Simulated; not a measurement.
# ZnS (F-43m): Pt_Zn, q = 0

One charge state (0) of a substitutional impurity in ZnS (F-43m), run in a cell of 54 host atoms with 1 Zn taken out and 1 Pt put in.

Method: plane-wave PAW DFT, r2SCAN; relaxation and single points of a defect supercell.

### 1. Set-up

The cell holds 54 atoms: 26 Zn, 27 S and 1 Pt. Cell: a = 11.435 Å, b = 11.435 Å, c = 11.435 Å, α = 60.0°, β = 60.0°, γ = 60.0°. It derives from ZnS (space group F-43m). Nearest the centre at fractional (0.667, 0.333, 0.667): Pt47 at 0.00 Å, S22 at 2.33 Å, S40 at 2.33 Å, S24 at 2.33 Å, S28 at 2.33 Å, Zn43 at 3.81 Å, Zn35 at 3.81 Å, Zn11 at 3.81 Å.

Known beforehand: the electronic dielectric constant, 6.09, and the static one, 9.21, computed on the host (DFPT, PBEsol, on the r2SCAN cell), and a cell off the functional's own equilibrium shifts the ionic part.

The cell's shortest repeat is 11.4 Å.

### 2. Relaxation, r2SCAN

Random displacements of about 0.05 Å break the site symmetry at the start, so that the relaxation can reach a distorted minimum if there is one. Forces are taken at one point at (¼, ¼, ¼).

A first try with fixed occupations did not converge (60 cycles in all, 1.9 min). This run has a Fermi–Dirac width of 0.01 eV.

q0.relax_smeared/input.yaml reads:

```yaml
crystal:
  lattice:
    - [0.0, 8.08548368, 8.08548368]
    - [8.08548368, 0.0, 8.08548368]
    - [8.08548368, 8.08548368, 0.0]
  atoms:
    - { symbol: Zn, position: [0.0, 0.0, 0.0] }
    - { symbol: S, position: [0.25, 0.25, 0.25] }
    - { symbol: Zn, position: [0.0, 0.0, 0.33333333] }
    - { symbol: S, position: [0.25, 0.25, 0.58333333] }
    - { symbol: Zn, position: [0.0, 0.0, 0.66666667] }
    - { symbol: S, position: [0.25, 0.25, 0.91666667] }
    - { symbol: Zn, position: [0.0, 0.33333333, 0.0] }
    - { symbol: S, position: [0.25, 0.58333333, 0.25] }
    - { symbol: Zn, position: [0.0, 0.33333333, 0.33333333] }
    - { symbol: S, position: [0.25, 0.58333333, 0.58333333] }
    - { symbol: Zn, position: [0.0, 0.33333333, 0.66666667] }
    - { symbol: S, position: [0.25, 0.58333333, 0.91666667] }
    - { symbol: Zn, position: [0.0, 0.66666667, 0.0] }
    - { symbol: S, position: [0.25, 0.91666667, 0.25] }
    - { symbol: Zn, position: [0.0, 0.66666667, 0.33333333] }
    - { symbol: S, position: [0.25, 0.91666667, 0.58333333] }
    - { symbol: Zn, position: [0.0, 0.66666667, 0.66666667] }
    - { symbol: S, position: [0.25, 0.91666667, 0.91666667] }
    - { symbol: Zn, position: [0.33333333, 0.0, 0.0] }
    - { symbol: S, position: [0.58333333, 0.25, 0.25] }
    - { symbol: Zn, position: [0.33333333, 0.0, 0.33333333] }
    - { symbol: S, position: [0.58333333, 0.25, 0.58333333] }
    - { symbol: Zn, position: [0.33333333, 0.0, 0.66666667] }
    - { symbol: S, position: [0.58333333, 0.25, 0.91666667] }
    - { symbol: Zn, position: [0.33333333, 0.33333333, 0.0] }
    - { symbol: S, position: [0.58333333, 0.58333333, 0.25] }
    - { symbol: Zn, position: [0.33333333, 0.33333333, 0.33333333] }
    - { symbol: S, position: [0.58333333, 0.58333333, 0.58333333] }
    - { symbol: Zn, position: [0.33333333, 0.33333333, 0.66666667] }
    - { symbol: S, position: [0.58333333, 0.58333333, 0.91666667] }
    - { symbol: Zn, position: [0.33333333, 0.66666667, 0.0] }
    - { symbol: S, position: [0.58333333, 0.91666667, 0.25] }
    - { symbol: Zn, position: [0.33333333, 0.66666667, 0.33333333] }
    - { symbol: S, position: [0.58333333, 0.91666667, 0.58333333] }
    - { symbol: Zn, position: [0.33333333, 0.66666667, 0.66666667] }
    - { symbol: S, position: [0.58333333, 0.91666667, 0.91666667] }
    - { symbol: Zn, position: [0.66666667, 0.0, 0.0] }
    - { symbol: S, position: [0.91666667, 0.25, 0.25] }
    - { symbol: Zn, position: [0.66666667, 0.0, 0.33333333] }
    - { symbol: S, position: [0.91666667, 0.25, 0.58333333] }
    - { symbol: Zn, position: [0.66666667, 0.0, 0.66666667] }
    - { symbol: S, position: [0.91666667, 0.25, 0.91666667] }
    - { symbol: Zn, position: [0.66666667, 0.33333333, 0.0] }
    - { symbol: S, position: [0.91666667, 0.58333333, 0.25] }
    - { symbol: Zn, position: [0.66666667, 0.33333333, 0.33333333] }
    - { symbol: S, position: [0.91666667, 0.58333333, 0.58333333] }
    - { symbol: Pt, position: [0.66666667, 0.33333333, 0.66666667] }
    - { symbol: S, position: [0.91666667, 0.58333333, 0.91666667] }
    - { symbol: Zn, position: [0.66666667, 0.66666667, 0.0] }
    - { symbol: S, position: [0.91666667, 0.91666667, 0.25] }
    - { symbol: Zn, position: [0.66666667, 0.66666667, 0.33333333] }
    - { symbol: S, position: [0.91666667, 0.91666667, 0.58333333] }
    - { symbol: Zn, position: [0.66666667, 0.66666667, 0.66666667] }
    - { symbol: S, position: [0.91666667, 0.91666667, 0.91666667] }
  host:
    repeats: [3, 3, 3]
    atoms:
      - { symbol: Zn, position: [0.0, 0.0, 0.0] }
      - { symbol: S, position: [0.75, 0.75, 0.75] }
basis:
  ecutwfc: 500
  xc_grid: 2
hamiltonian:
  xc: r2scan
  pseudopotentials: { kind: paw, paw: { folder: soft_1 } }
kpoints:
  mp_grid: { grid: [1, 1, 1], shift: [0.25, 0.25, 0.25] }
scf:
  occupations: { method: fermi_dirac, width: 0.01 }
  max_iter: 60
output:
  forces: true
  charged_corrections:
    epsilon: 6.09
    static_epsilon: 9.21
    defect_position: [0.666667, 0.333333, 0.666667]
relax:
  f_tol: 0.02
  max_steps: 80
  random_displacement: { amplitude: 0.05, seed: 2992 }
checkpoint:
  write: "../q0.relax_smeared.run"
  compress: false
  write_wavefunctions: true
  write_every: 100000
```

On the command line:

```
$ dft run input.yaml --threads 4 --pin off --max-ram 15073MiB --backend cpu --events-out ev --progress --plain --runs-dir out
```

Numbers of over 12 decimals in the logs are rounded to 6 here.

The program printed:

```text
[... repeated set-up lines and file paths are left out, and long positions are rounded to six places ...]
Engine: dft, aarch64-unknown-linux-gnu
Pseudopotentials: kind: paw
Pseudopotential: Zn, paw, valence charge 12, recommended cutoff 500 eV (meta_gga), soft_1/Zn.paw
Pseudopotential: S, paw, valence charge 6, recommended cutoff 500 eV (meta_gga), soft_1/S.paw
Pseudopotential: Pt, paw, valence charge 18, recommended cutoff 500 eV (meta_gga), soft_1/Pt.paw
Functional definition: r2SCAN
  parameter k0 = 0.174
  parameter k1 = 0.065
  parameter a1 = 4.9479
  exchange = r2scan_x(k0 = k0, k1 = k1, a1 = a1)
  correlation = r2scan_c
Crystal: 54 atoms, lattice volume = 1057.178 Å³
Basis set: ecut = 500 eV, 26813 PW (Γ), exchange–correlation on 180×180×180 points (8 copies of the dense FFT grid, shifted against one another)
Bands: 300, of which v1, the nominal top of the filled ones, is band 246 counted from 1 (245 counted from 0)
Symmetry: 1 space group operations
k-points: 1
Non-local potential: Zn, projectors of the file, l = 0: 2, l = 1: 2, l = 2: 3, l = 3: 1
Non-local potential: S, projectors of the file, l = 0: 2, l = 1: 2, l = 2: 1
Non-local potential: Pt, projectors of the file, l = 0: 3, l = 1: 2, l = 2: 2, l = 3: 1
PAW form: soft (Blöchl's): semilocal exchange-correlation on the pseudo side does not see the compensation charge
PAW frozen core: Zn, regenerated for the run's functional (the file was generated under x = pbe(κ = 0.804, μ = 0.219515), c = pbe(β = 0.066725))
PAW frozen core: S, regenerated for the run's functional (the file was generated under x = pbe(κ = 0.804, μ = 0.219515), c = pbe(β = 0.066725))
PAW frozen core: Pt, regenerated for the run's functional (the file was generated under x = pbe(κ = 0.804, μ = 0.219515), c = pbe(β = 0.066725))
PAW one-centre angular grid: Zn, 590 points (default); XC on 160 Gauss nodes
PAW one-centre angular grid: S, 302 points (default); XC on 160 Gauss nodes
PAW one-centre angular grid: Pt, 590 points (default); XC on 160 Gauss nodes
Initial density: superposition of atomic densities (chi_scale 0.1, normalization cell, long waves kept (reshape's long-wave potential 0.24 eV rms))
Initial wavefunctions: pseudopotential atomic-orbital guess
Functional: x = r2scan, c = r2scan; τ floored in thin density (d = 2e-4 eV/Å³)
SCF iter   1: F=—  HF=-123514.781538 eV  |F-HF|=—  |Δ(HF+E_count)|=         —  Δρ=6.82e-2  dr2=7.46e1  dr2_τ=2.44e0  ethr=3.10e-3  ⟨swp⟩=6.0  Hψ=1342  notcnv=0  defer=37
preconditioner: auto → Kerker (q_TF=auto, 2.402 Å⁻¹)  [metal: Δε(μ)=0.014 eV  Ē_g=11.717 eV  σ=0.010 eV  W_gap=0.34  n_scr=258 (ndim 8)  ℏωp=25.1 eV  f_vac=0.000  D(μ)=88.71/eV (n_scr^D=1066)]
SCF iter   2: F=—  HF=-123509.564788 eV  |F-HF|=—  |Δ(HF+E_count)|=    5.22e0  Δρ=2.52e-2  dr2=6.97e0  dr2_τ=3.03e0  ethr=3.10e-3  ⟨swp⟩=3.0  Hψ=604  notcnv=0  defer=46
SCF iter   3: F=—  HF=-123509.054935 eV  |F-HF|=—  |Δ(HF+E_count)|=   5.10e-1  Δρ=1.58e-2  dr2=2.89e0  dr2_τ=6.72e-2  ethr=1.42e-3  ⟨swp⟩=2.0  Hψ=598  notcnv=0  defer=46
SCF iter   4: F=—  HF=-123509.223115 eV  |F-HF|=—  |Δ(HF+E_count)|=   1.68e-1  Δρ=1.54e-2  dr2=2.34e0  dr2_τ=1.37e-1  ethr=5.88e-4  ⟨swp⟩=3.0  Hψ=598  notcnv=0  defer=46
SCF iter   5: F=—  HF=-123509.040412 eV  |F-HF|=—  |Δ(HF+E_count)|=   1.83e-1  Δρ=6.05e-3  dr2=7.13e-1  dr2_τ=4.66e-2  ethr=4.76e-4  ⟨swp⟩=4.0  Hψ=266  notcnv=0  defer=46
SCF iter   6: F=—  HF=-123509.021757 eV  |F-HF|=—  |Δ(HF+E_count)|=   1.87e-2  Δρ=5.25e-3  dr2=3.91e-1  dr2_τ=1.95e-2  ethr=1.45e-4  ⟨swp⟩=4.0  Hψ=507  notcnv=0  defer=46
SCF iter   7: F=—  HF=-123508.987908 eV  |F-HF|=—  |Δ(HF+E_count)|=   3.38e-2  Δρ=3.51e-3  dr2=1.79e-1  dr2_τ=9.27e-3  ethr=7.94e-5  ⟨swp⟩=5.0  Hψ=481  notcnv=0  defer=46
SCF iter   8: F=—  HF=-123508.988950 eV  |F-HF|=—  |Δ(HF+E_count)|=   1.04e-3  Δρ=7.39e-3  dr2=4.33e-1  dr2_τ=3.73e-2  ethr=3.64e-5  ⟨swp⟩=3.0  Hψ=359  notcnv=0  defer=46  recentre
SCF iter   9: F=—  HF=-123508.972478 eV  |F-HF|=—  |Δ(HF+E_count)|=   1.65e-2  Δρ=2.61e-3  dr2=7.13e-2  dr2_τ=4.15e-3  ethr=3.64e-5  ⟨swp⟩=2.0  Hψ=255  notcnv=0  defer=46
SCF iter  10: F=—  HF=-123508.967518 eV  |F-HF|=—  |Δ(HF+E_count)|=   4.96e-3  Δρ=2.43e-3  dr2=4.36e-2  dr2_τ=3.14e-3  ethr=1.45e-5  ⟨swp⟩=6.0  Hψ=330  notcnv=0  defer=46
SCF iter  11: F=—  HF=-123508.966272 eV  |F-HF|=—  |Δ(HF+E_count)|=   1.25e-3  Δρ=7.33e-4  dr2=3.78e-3  dr2_τ=1.35e-4  ethr=8.86e-6  ⟨swp⟩=1.0  Hψ=254  notcnv=0  defer=46
SCF iter  12: F=—  HF=-123508.966875 eV  |F-HF|=—  |Δ(HF+E_count)|=   6.03e-4  Δρ=3.31e-4  dr2=8.46e-4  dr2_τ=8.98e-5  ethr=7.68e-7  ⟨swp⟩=2.0  Hψ=462  notcnv=0  defer=46
SCF iter  13: F=—  HF=-123508.966868 eV  |F-HF|=—  |Δ(HF+E_count)|=   7.07e-6  Δρ=9.39e-5  dr2=1.12e-4  dr2_τ=9.89e-6  ethr=1.72e-7  ⟨swp⟩=2.0  Hψ=460  notcnv=0  defer=46
SCF iter  14: F=—  HF=-123508.966866 eV  |F-HF|=—  |Δ(HF+E_count)|=   1.89e-6  Δρ=5.89e-5  dr2=2.90e-5  dr2_τ=3.96e-6  ethr=2.27e-8  ⟨swp⟩=2.0  Hψ=501  notcnv=0  defer=46
SCF iter  15: F=—  HF=-123508.966866 eV  |F-HF|=—  |Δ(HF+E_count)|=   5.57e-8  Δρ=4.06e-5  dr2=1.45e-5  dr2_τ=1.30e-6  ethr=2.03e-9  ⟨swp⟩=5.0  Hψ=1015  notcnv=0
SCF iter  16: F=-123508.966863 eV  HF=-123508.966866 eV  |F-HF|=2.87e-6  |Δ(HF+E_count)|=   3.73e-7  Δρ=2.86e-5  dr2=6.05e-6  dr2_τ=6.11e-7  ethr=2.03e-9  ⟨swp⟩=4.0  Hψ=862  notcnv=0
SCF 1 converged in 16 iterations: F = -123508.966863 eV  dr2 = 6.05e-6
  greatest PAW one-centre occupation: 1.000 electrons in one spin orbital (limit 2), on the Pt atom at site 46 (counted from 0), in its partial waves of l = 0
relax step   1: F+E_penalty+E_count = -123508.96686269 eV  Δ(F+E_penalty+E_count) = +0.000e0 eV  max|allowed force component| = 8.908e-1 eV/Å  Δτ_max = 0.0000 Å  (16 SCF iters, dr2 threshold 1.00e-5 eV, accepted)
[... the SCF cycles and remarks between the steps are left out from here to the last step ...]
relax step   2: F+E_penalty+E_count = -123509.47076517 eV  Δ(F+E_penalty+E_count) = -5.039e-1 eV  max|allowed force component| = 3.621e-1 eV/Å  Δτ_max = 0.1318 Å  (12 SCF iters, dr2 threshold 4.96e-5 eV, accepted)
relax step   3: F+E_penalty+E_count = -123509.62653006 eV  Δ(F+E_penalty+E_count) = -1.558e-1 eV  max|allowed force component| = 1.135e-1 eV/Å  Δτ_max = 0.0934 Å  (14 SCF iters, dr2 threshold 8.20e-6 eV, accepted)
relax step   4: F+E_penalty+E_count = -123509.63780315 eV  Δ(F+E_penalty+E_count) = -1.127e-2 eV  max|allowed force component| = 9.078e-2 eV/Å  Δτ_max = 0.0230 Å  (31 SCF iters, dr2 threshold 1.27e-6 eV, accepted)
[...]
relax step  11: F+E_penalty+E_count = -123509.76108239 eV  Δ(F+E_penalty+E_count) = -1.311e-2 eV  max|allowed force component| = 8.949e-2 eV/Å  Δτ_max = 0.0485 Å  (10 SCF iters, accepted)
relax step  12: F+E_penalty+E_count = -123509.76187775 eV  Δ(F+E_penalty+E_count) = -7.954e-4 eV  max|allowed force component| = 7.204e-2 eV/Å  Δτ_max = 0.0333 Å  (8 SCF iters, dr2 threshold 9.50e-7 eV, accepted)
relax step  13: F+E_penalty+E_count = -123509.76241823 eV  Δ(F+E_penalty+E_count) = -5.405e-4 eV  max|allowed force component| = 7.891e-2 eV/Å  Δτ_max = 0.0372 Å  (8 SCF iters, dr2 threshold 6.16e-7 eV, accepted)
relax step  14: F+E_penalty+E_count = -123509.76504473 eV  Δ(F+E_penalty+E_count) = -2.627e-3 eV  max|allowed force component| = 2.614e-2 eV/Å  Δτ_max = 0.0214 Å  (8 SCF iters, dr2 threshold 4.04e-6 eV, accepted)
relax step  15: F+E_penalty+E_count = -123509.76555286 eV  Δ(F+E_penalty+E_count) = -5.081e-4 eV  max|allowed force component| = 5.093e-2 eV/Å  Δτ_max = 0.0254 Å  (8 SCF iters, accepted)
relax step  16: F+E_penalty+E_count = -123509.76765212 eV  Δ(F+E_penalty+E_count) = -2.099e-3 eV  max|allowed force component| = 6.186e-2 eV/Å  Δτ_max = 0.0705 Å  (9 SCF iters, accepted)
relax step  17: F+E_penalty+E_count = -123509.76134330 eV  Δ(F+E_penalty+E_count) = +6.309e-3 eV  max|allowed force component| = 1.109e-1 eV/Å  Δτ_max = 0.1343 Å  (8 SCF iters, dr2 threshold 3.83e-6 eV, rejected (line search))
relax step  18: F+E_penalty+E_count = -123509.73736786 eV  Δ(F+E_penalty+E_count) = +3.028e-2 eV  max|allowed force component| = 2.540e-1 eV/Å  Δτ_max = 0.0672 Å  (9 SCF iters, rejected (line search))
relax step  19: F+E_penalty+E_count = -123509.77110794 eV  Δ(F+E_penalty+E_count) = -3.456e-3 eV  max|allowed force component| = 2.436e-2 eV/Å  Δτ_max = 0.0336 Å  (9 SCF iters, accepted)
relax step  20: F+E_penalty+E_count = -123509.77146570 eV  Δ(F+E_penalty+E_count) = -3.578e-4 eV  max|allowed force component| = 4.272e-2 eV/Å  Δτ_max = 0.0123 Å  (8 SCF iters, accepted)
SCF iter   1: F=—  HF=-123509.760790 eV  |F-HF|=—  |Δ(HF+E_count)|=         —  Δρ=4.65e-4  dr2=1.17e-3  dr2_τ=1.95e-2  ethr=4.88e-6  ⟨swp⟩=6.0  Hψ=840  notcnv=0  defer=47
SCF iter   2: F=—  HF=-123509.770886 eV  |F-HF|=—  |Δ(HF+E_count)|=   1.01e-2  Δρ=2.56e-4  dr2=4.64e-4  dr2_τ=2.25e-5  ethr=2.38e-7  ⟨swp⟩=3.0  Hψ=594  notcnv=0  defer=47
SCF iter   3: F=—  HF=-123509.770861 eV  |F-HF|=—  |Δ(HF+E_count)|=   2.55e-5  Δρ=7.40e-5  dr2=3.09e-5  dr2_τ=7.97e-6  ethr=9.44e-8  ⟨swp⟩=2.0  Hψ=499  notcnv=0  defer=47
SCF iter   4: F=—  HF=-123509.771608 eV  |F-HF|=—  |Δ(HF+E_count)|=   7.47e-4  Δρ=2.14e-5  dr2=4.87e-6  dr2_τ=4.13e-7  ethr=6.29e-9  ⟨swp⟩=2.0  Hψ=499  notcnv=0  defer=47
SCF iter   5: F=—  HF=-123509.771609 eV  |F-HF|=—  |Δ(HF+E_count)|=   1.27e-6  Δρ=1.67e-5  dr2=3.00e-6  dr2_τ=3.01e-7  ethr=9.91e-10  ⟨swp⟩=2.0  Hψ=499  notcnv=0  defer=47
SCF iter   6: F=—  HF=-123509.771609 eV  |F-HF|=—  |Δ(HF+E_count)|=   6.45e-7  Δρ=3.87e-6  dr2=1.86e-7  dr2_τ=6.91e-9  ethr=6.10e-10  ⟨swp⟩=2.0  Hψ=498  notcnv=0  defer=47
SCF iter   7: F=-123509.771609 eV  HF=-123509.771609 eV  |F-HF|=6.67e-8  |Δ(HF+E_count)|=   3.92e-8  Δρ=2.70e-6  dr2=7.48e-8  dr2_τ=8.33e-9  ethr=2.03e-11  ⟨swp⟩=5.0  Hψ=1252  notcnv=0
SCF 21 converged in 7 iterations: F = -123509.771609 eV  dr2 = 7.48e-8
relax step  21: F+E_penalty+E_count = -123509.77160864 eV  Δ(F+E_penalty+E_count) = -1.429e-4 eV  max|allowed force component| = 1.178e-2 eV/Å  Δτ_max = 0.0112 Å  (7 SCF iters, accepted)
NSCF: frozen V_eff on 1 k-points
the band table was solved once a step of the walk had ended and its energy, with any forces and stress, was formed, with the checks that follow a solve (1204 applications of the Hamiltonian). They found nothing against the state; [...]
iter 1 solved again at ethr=1.53e-11 eV; its pass at ethr=3.10e-3 eV (dr2=7.52e-8 eV) is discarded
SCF iter   1: F=—  HF=-123509.771609 eV  |F-HF|=—  |Δ(HF+E_count)|=         —  Δρ=2.70e-6  dr2=7.49e-8  dr2_τ=8.33e-9  ethr=1.53e-11  ⟨swp⟩=1.0  Hψ=832  notcnv=0
SCF iter   2: F=-123509.771609 eV  HF=-123509.771609 eV  |F-HF|=3.51e-9  |Δ(HF+E_count)|=   1.38e-8  Δρ=1.07e-6  dr2=1.31e-8  dr2_τ=2.21e-9  ethr=1.52e-11  ⟨swp⟩=4.0  Hψ=1011  notcnv=0
SCF 22 converged in 2 iterations: F = -123509.771609 eV  dr2 = 1.31e-8
NSCF: frozen V_eff on 1 k-points
the band table was solved once a step of the walk had ended and its energy, with any forces and stress, was formed, with the checks that follow a solve (916 applications of the Hamiltonian). They found nothing against the state; [...]
SCF converged after 2 iterations
Free energy (F): -123509.771609 eV
Harris-Foulkes:  -123509.771609 eV  (|F-HF|=3.51e-9)
Internal energy: -123509.771609 eV  (E = F + TS)
E sigma→0 (E₀):  -123509.771609 eV
Fermi energy:    6.705001 eV
--- Per-component energies (eV) ---
  E_band       = -390.218604
  E_kinetic    = 7261.914617
  E_local      = -61795.918719  (includes V_loc(G=0)·N_el)
  E_nonlocal   = 22621.341944
  E_hartree    = 23657.180667
  E_xc         = -4307.551137
  E_vxc        = -4042.272439  (∫ρ·V_xc dr)
  E_paw        = -75996.064459  (= ΣΔE_a)
  E_vpaw       = -11951.049971  (= ΣTr[D̂ρ^β])
  E_aug_tail   = 0.002575  (compensation charges beyond the density's cutoff)
  E_vtau       = 201.413660  (kinetic-family band-sum trace: ∫τ·v_τ [+ j·A + Jᵃ·Aᵃ] dr)
  E_ewald      = -34942.733740
  E_core_change = -7.943357  (= ΣΔE_core)
  E_smearing   = -0.000000  (= −TS)
  E_closure    = -0.000000  (closes the sum)
  Σ components = -123509.771609   (vs F -123509.771609, Δ=0.00e0)
--- Forces (eV/Å), atoms counted from 1 ---
  atom   1  Zn    -0.00089828    -0.00068893    -0.00107124
  atom   2  S     -0.00021247     0.00095538     0.00164821
  [... 8 atoms left out ...]
  atom  11  Zn    -0.00423446     0.00231550    -0.00385122
  [... 10 atoms left out ...]
  atom  22  S     -0.00290926     0.00322652     0.00645548
  [... 1 atom left out ...]
  atom  24  S      0.01042068    -0.01175326     0.00581041
  atom  25  Zn    -0.00561843     0.01050258     0.00518239
  [... 2 atoms left out ...]
  atom  28  S     -0.00807061     0.00448987    -0.00748614
  [... 6 atoms left out ...]
  atom  35  Zn    -0.00001582    -0.00029956    -0.00092914
  [... 4 atoms left out ...]
  atom  40  S     -0.00189019    -0.00592202    -0.00350134
  [... 2 atoms left out ...]
  atom  43  Zn    -0.00648101    -0.00575274    -0.00806511
  [... 3 atoms left out ...]
  atom  47  Pt     0.00947707     0.00552546     0.00294057
  [... 5 atoms left out ...]
  atom  53  Zn    -0.00016291     0.00263180     0.00227055
  [... 1 atom left out ...]
  max |Σ_I F_I| component: 4.52e-4 eV/Å
--- Band table (eV) ---
  k-point 0: bands = ["-93.4162", "-47.3745", "-47.2085", "-46.4481", [... 292 left out ...] "12.9332", "12.9931", "13.1046", "13.1291"]
--- Relaxed structure (21 steps of the walk, 18 accepted, 0 SCFs on fresh bases) ---
  F+E_penalty+E_count = -123509.77160864 eV   max|allowed force component| = 1.178e-2 eV/Å
  atoms:
    - { symbol: Zn, position: [0.001506, -0.000867, 0.001837] }
    - { symbol: S, position: [0.251441, 0.252847, 0.245053] }
    [... 8 atoms left out ...]
    - { symbol: Zn, position: [0.005230, 0.343379, 0.674277] }
    [... 10 atoms left out ...]
    - { symbol: S, position: [0.560485, 0.247558, 0.590859] }
    [... 1 atom left out ...]
    - { symbol: S, position: [0.596325, 0.243940, 0.899020] }
    - { symbol: Zn, position: [0.340014, 0.333119, -0.009222] }
    [... 2 atoms left out ...]
    - { symbol: S, position: [0.587024, 0.582812, 0.578072] }
    [... 6 atoms left out ...]
    - { symbol: Zn, position: [0.342576, 0.666000, 0.661144] }
    [... 4 atoms left out ...]
    - { symbol: S, position: [0.932032, 0.248293, 0.597279] }
    [... 2 atoms left out ...]
    - { symbol: Zn, position: [0.670076, 0.332810, -0.008778] }
    [... 3 atoms left out ...]
    - { symbol: Pt, position: [0.701134, 0.276989, 0.655027] }
    [... 5 atoms left out ...]
    - { symbol: Zn, position: [0.664253, 0.666326, 0.660919] }
    [... 1 atom left out ...]
```

Elapsed: 14 min, on 4 threads of Arm Neoverse V1, shared host; peak memory 2.9 GiB.

Step by step:

```tsv
step	energy less that of the first step (eV)	largest force component (eV/Å)
1	0.0000	0.8908
2	-0.5039	0.3621
3	-0.6597	0.1135
4	-0.6709	0.0908
5	-0.6768	0.1134
6	-0.7038	0.3165
7	-0.7356	0.3302
8	-0.7647	0.6549
9	-0.7811	0.2598
10	-0.7077	0.6419
11	-0.7942	0.0895
12	-0.7950	0.0720
13	-0.7956	0.0789
14	-0.7982	0.0261
15	-0.7987	0.0509
16	-0.8008	0.0619
17	-0.7945	0.1109
18	-0.7705	0.2540
19	-0.8042	0.0244
20	-0.8046	0.0427
21	-0.8047	0.0118
```

Relaxation steps 10, 17, 18 were tried and not accepted.

The atoms that moved most (Å, from the sites as typed, ahead of the random displacement, the mean shift of all atoms taken out):

```tsv
atom	dx	dy	dz	length
Pt47	-0.552	0.178	-0.180	0.607
S40	0.097	0.230	0.107	0.272
S22	0.039	-0.130	-0.208	0.248
Zn11	0.140	0.097	0.120	0.209
S24	-0.194	-0.044	0.053	0.206
Zn29	0.109	-0.120	-0.083	0.183
S38	0.114	0.043	-0.031	0.126
Zn7	0.097	0.046	-0.030	0.112
```

The largest force component ends at 0.0118 eV/Å, within the tolerance of 0.02 eV/Å. The energy fell by 0.80 eV, counted from the randomly displaced start.

Neighbours of Pt47 at the end:

```tsv
atom	distance (Å)
S40	2.263
S22	2.282
S24	2.328
S28	2.866
Zn5	3.336
Zn41	3.338
Zn9	3.545
Zn45	3.593
Zn37	3.608
```

[end of part 1 of 2]

[Logs are printed without paths, hosts, clocks, repeated set-up lines and the standing remarks that a program may print on its own settings, such as how far it seeks lower states.]

[Hosts, paths, dates, database ids (printed as entryN), source tags and the programs' standing remarks are cut or masked in the printed files.]

[A defect's name tells the site on which it was built; relaxed atoms can leave that site.]

[For some hosts the program warned that the k-mesh of the response run may be too coarse for force constants and the static dielectric constant; such warnings are not shown here.]
